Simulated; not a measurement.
## What a G0W0 run costs: sizes and times

Aim: a rule of thumb for the cost of G0W0 on one kind of machine.

Gaps and energies not marked as measured are computed: unnamed code, G0W0 at full frequency, plane waves, PAW.

In doubt: masses and optical values from hybrid runs of this build are listed as unsure (in some of the runs), which bears on the screening that GW takes from such a start.

### Step 1. The runs

All ran on 1 × NVIDIA GB200 (shared by 2 runs) with 24 threads of Arm Neoverse V2, shared host. The work measure is filled bands × summed bands × irreducible k × q points × (plane waves + screening plane waves² / 50), a rough count of the transforms and matrix updates.

```tsv
crystal	atoms	start	mesh	irreducible k	filled	summed	plane waves	screening waves	log10 work	time	memory (GiB)
SnWO4 (Pnna)	24	r2SCAN	2×2×2	8	104	558	8317	461	10.67	8.6 s	3.4
Sn2S3 (Ottemannite)	20	r2SCAN	2×4×2	12	92	240	11863	151	10.72	10.7 s	3.3
P2Ir (P2_1/c)	12	LDA	4×2×4	20	54	445	3599	399	11.02	10.7 s	2.4
PPbS3 (P2_1/c)	20	LDA	2×2×2	8	74	998	9317	927	11.10	15.9 s	3.7
CrPbO4 (Crocoite)	24	LDA, hard PAW	2×2×2	8	120	547	22609	431	11.04	15.9 s	4.4
SbSI (Pna2_1)	12	LDA, hard PAW	2×2×4	12	88	516	10915	443	11.11	19.9 s	3.4
LaVO4 (P2_1/c)	24	r2SCAN	2×2×2	8	96	1091	8465	987	11.27	21.5 s	5.2
Sr2Ta2O7 (Cmcm)	22	LDA	4×4×2	14	88	517	6073	427	11.30	29.2 s	2.8
CaTiO3 (Perovskite)	20	LDA	4×2×4	18	80	1012	4351	923	12.00	46.3 s	5.0
Sr2Ta2O7 (Cmcm)	22	LDA	4×4×2	14	88	1012	6073	925	11.97	65 s	4.6
Sr2Ta2O7 (Cmcm)	22	LDA, hard PAW	4×4×2	14	116	545	19921	427	11.82	80.4 s	6.4
```

A straight line through these points gives log10(time in s) = 0.67 × log10(work) −6.16, with a scatter of a factor of 1.2.

### Step 2. A new case

CaSnO3 (Megawite): 20 atoms, start LDA, 2×2×2 mesh with 8 irreducible points, 84 filled and 1018 summed bands, 4871 plane waves, 943 in the screening.

How long should it take?

Its work measure is 10^11.09, for which the line gives 17 s. It took 11 s, outside the usual scatter.

### Step 3. Summary of results

| Item | Value |
| --- | --- |
| fitted power | 0.67 |
| scatter | a factor of 1.2 |
| range of times | 8.6 s to 80 s |

**Reading.** Time grows as the power 0.67 of the work measure, with a scatter of a factor of 1.2. A power well under one suggests that fixed costs and idle hardware weigh on the small runs, or that the measure overcounts the large ones. No start is a hybrid. The hardware was shared, which accounts for part of the scatter.

[Logs are printed without paths, hosts, clocks, repeated set-up lines and the standing remarks that a program may print on its own settings, such as how far it seeks lower states.]

[Hosts, paths, dates, database ids (printed as entryN), source tags and the programs' standing remarks are cut or masked in the printed files.]
